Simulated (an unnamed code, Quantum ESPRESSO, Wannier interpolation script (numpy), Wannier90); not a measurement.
# AlFe3: anomalous Hall and Nernst conductivities from Wannier functions, part 4 of 4

How large a transverse current does the Berry curvature of AlFe3 drive, and how does it follow the filling?

Quantum ESPRESSO and Wannier90; PBE, plane waves, spinors with spin–orbit coupling; Wannier interpolation.

So far. Step 9 (Sums over the zone): On the meshes from coarse to fine the spin Hall component z:xy at 300 K reads -175, -179 and -179 (hbar/e) S/cm. The last step changes it by under 1 %, so at the Fermi energy the sum has settled for this model.

### 10. Spin Hall conductivity by postw90

Level of this step: PBE plane-wave DFT on spinors with spin-orbit coupling, PseudoDojo norm-conserving fully relativistic potentials; Wannier interpolation, rigid bands, intrinsic parts; majority spin along the axis (Wannier90).

postw90 gives one component by its own formula, as a check of size and sign.

w.win

```
(the same file with)
berry = true
berry_task = shc
shc_method = qiao
berry_kmesh = 28 28 28
shc_alpha = 1
shc_beta = 2
shc_gamma = 3
kubo_adpt_smr = false
kubo_smr_fixed_en_width = 0.05
fermi_energy_min = 14.8445
fermi_energy_max = 16.8445
fermi_energy_step = 0.1
```

Launch:

```bash
> OMP_NUM_THREADS=1 mpirun -n 16 postw90.x w > shc.out
```

The program printed:

```text
[excerpt: banners, tables of k-points and intermediate centres left out]
                                    SYSTEM
                                    ------
                              Lattice Vectors (Ang)
                    a_1     0.000000   2.887142   2.887142
                    a_2     2.887142   0.000000   2.887142
                    a_3     2.887142   2.887142   0.000000
                   Unit Cell Volume:      48.13207  (Ang^3)
                        Reciprocal-Space Vectors (Ang^-1)
                    b_1    -1.088132   1.088132   1.088132
                    b_2     1.088132  -1.088132   1.088132
                    b_3     1.088132   1.088132  -1.088132
 *----------------------------------------------------------------------------*
 |   Site       Fractional Coordinate          Cartesian Coordinate (Ang)     |
 +----------------------------------------------------------------------------+
 | al   1   0.00000   0.00000   0.00000   |    0.00000   0.00000   0.00000    |
 | fe   1   0.50000   0.50000   0.50000   |    2.88714   2.88714   2.88714    |
 | fe   2   0.25000   0.25000   0.25000   |    1.44357   1.44357   1.44357    |
 | fe   3   0.75000   0.75000   0.75000   |    4.33071   4.33071   4.33071    |
 *----------------------------------------------------------------------------*
 *-------------------------------- POSTW90 -----------------------------------*
 |  Number of Wannier Functions               :                62             |
 |  Number of electrons per state             :                 1             |
 |  Scissor shift applied to conduction bands :             0.000             |
 |  Number of valence bands                   :       not defined             |
 |  Fermi energy     :      21 steps from   14.845 to   16.845 eV             |
[... cut ...]
 | Completeness relation is fully satisfied [Eq. (B1), PRB 56, 12847 (1997)]  |
 +----------------------------------------------------------------------------+
 |                  b_k Vectors (Ang^-1) and Weights (Ang^2)                  |
 |                  ----------------------------------------                  |
 |            No.         b_k(x)      b_k(y)      b_k(z)        w_b           |
 |            ---        --------------------------------     --------        |
 +----------------------------------------------------------------------------+
 |                           b_k Directions (Ang^-1)                          |
 |                           -----------------------                          |
 |            No.           x           y           z                         |
 |            ---        --------------------------------                     |
 +----------------------------------------------------------------------------+
 Reading restart information from file w.chk :
 written on   at 21:26:56 ... done
 Reading overlaps from w.mmn in get_AA_R
 Computed and read Wannier centres different. This can happen for guiding_centres=T
 Reading spin matrices from w.spn in get_SS_R : Created
 Reading spin matrices from w.spn in get_SHC_R : Created
 Reading overlaps from w.mmn in get_SHC_R
 Properties calculated in module  b e r r y
   * Spin Hall Conductivity
     Qiao's SHC (Phys.Rev.B 98.214402)
     Fermi energy scan
 Calculation started
   k-points       wall      diff
 Interpolation grid: 28 28 28
 Using fixed smearing
       fixed smearing width    0.050 eV
 Output data files related to Spin Hall conductivity:
   * w-shc-fermiscan.dat
 All done: postw90 exiting
```

T = 0 K, mesh [28, 28, 28]. Spin Hall conductivity, z:xy against shift of the Fermi energy, zero at the Fermi energy typed for the model:

| shift of the Fermi energy (eV) | spin Hall conductivity, z:xy ((hbar/e) S/cm) |
| --- | --- |
| -1.000 | -37.2 |
| -0.900 | 65.7 |
| -0.800 | 35.2 |
| -0.700 | 253 |
| -0.600 | 497 |
| -0.500 | -46.6 |
| -0.400 | -212 |
| -0.300 | -40.8 |
| -0.200 | -102 |
| -0.100 | -336 |
| 0.000 | -114 |
| 0.100 | -55.1 |
| 0.200 | -0.5 |
| 0.300 | 6 |
| 0.400 | -3.3 |
| 0.500 | 2.6 |
| 0.600 | 16.3 |
| 0.700 | 75.4 |
| 0.800 | 20.3 |
| 0.900 | 23.8 |
| 1.000 | 9 |

The scan is centred on the Fermi energy typed for the model. At zero temperature and on this coarse mesh it is a rough check: at zero shift it gives -114, and the dense sum at 300 K gave -179 for this component, at a Fermi energy moved by -29 meV. The two also damp close pairs of states differently (0.05 and 0.02 eV), which matters where spin–orbit splittings are that small.

### 11. Results

```
state                                                     : ferromagnetic
anomalous Hall conductivity at 300 K (yz, zx, xy)         : 0, 0, -651 S/cm
anomalous Nernst conductivity at 300 K (yz, zx, xy)       : 0, 0, -3.52 A/(m K)
spin Hall conductivity z:xy (spin:current,field) at 300 K : -179 (hbar/e) S/cm
Wannier functions                                         : 62, miss along the path 12 meV r.m.s. near the Fermi energy
```

In words: At 300 K the intrinsic Hall conductivity along the spin axis is -651 S/cm (in doubt, see below). The spin Hall conductivity z:xy is -179 (hbar/e) S/cm. Within ±1.0 eV this spin Hall component is largest in size, about 461, with the Fermi energy shifted by -0.60 eV, and it changes sign in that range; away from zero shift the mesh wasn't checked. In doubt: the Hall value (not converged in the mesh). A shift of the Fermi energy by ±0.1 eV moves the largest component between -936 and -187 S/cm, so doping, disorder or another functional can change it much. The curvature is concentrated in small spots (up to 792 Å² on the map), which is why the sums need dense meshes. In the results only the spin Hall component with the spin along the moments is given; where spin–orbit splittings are small, it also hangs on the damping of close pairs (0.02 eV here). Only the intrinsic part is computed; wherever there are carriers, scattering adds side-jump and skew parts of either sign. The typed magnetic state was kept; it was not shown to be the lowest, and a real sample may order otherwise. The cell comes from a database of computed structures and need not be a phase that has been made.

[Logs and program files are shortened in this print: banners, set-up blocks, solver, clock and traceback lines can be left out without a mark of their own.]

[Logs are printed without paths, hosts, clocks, repeated set-up lines and the standing remarks that a program may print on its own settings, such as how far it seeks lower states.]

[Hosts, paths, dates, database ids (printed as entryN), source tags and the programs' standing remarks are cut or masked in the printed files.]

[Where a cell is said to come from a database of computed structures, the database is the Materials Project.]

[Lattice constants of own cells that a recipe calls measured were typed without a cited source.]

[This study's Quantum ESPRESSO runs used version 7.5.]
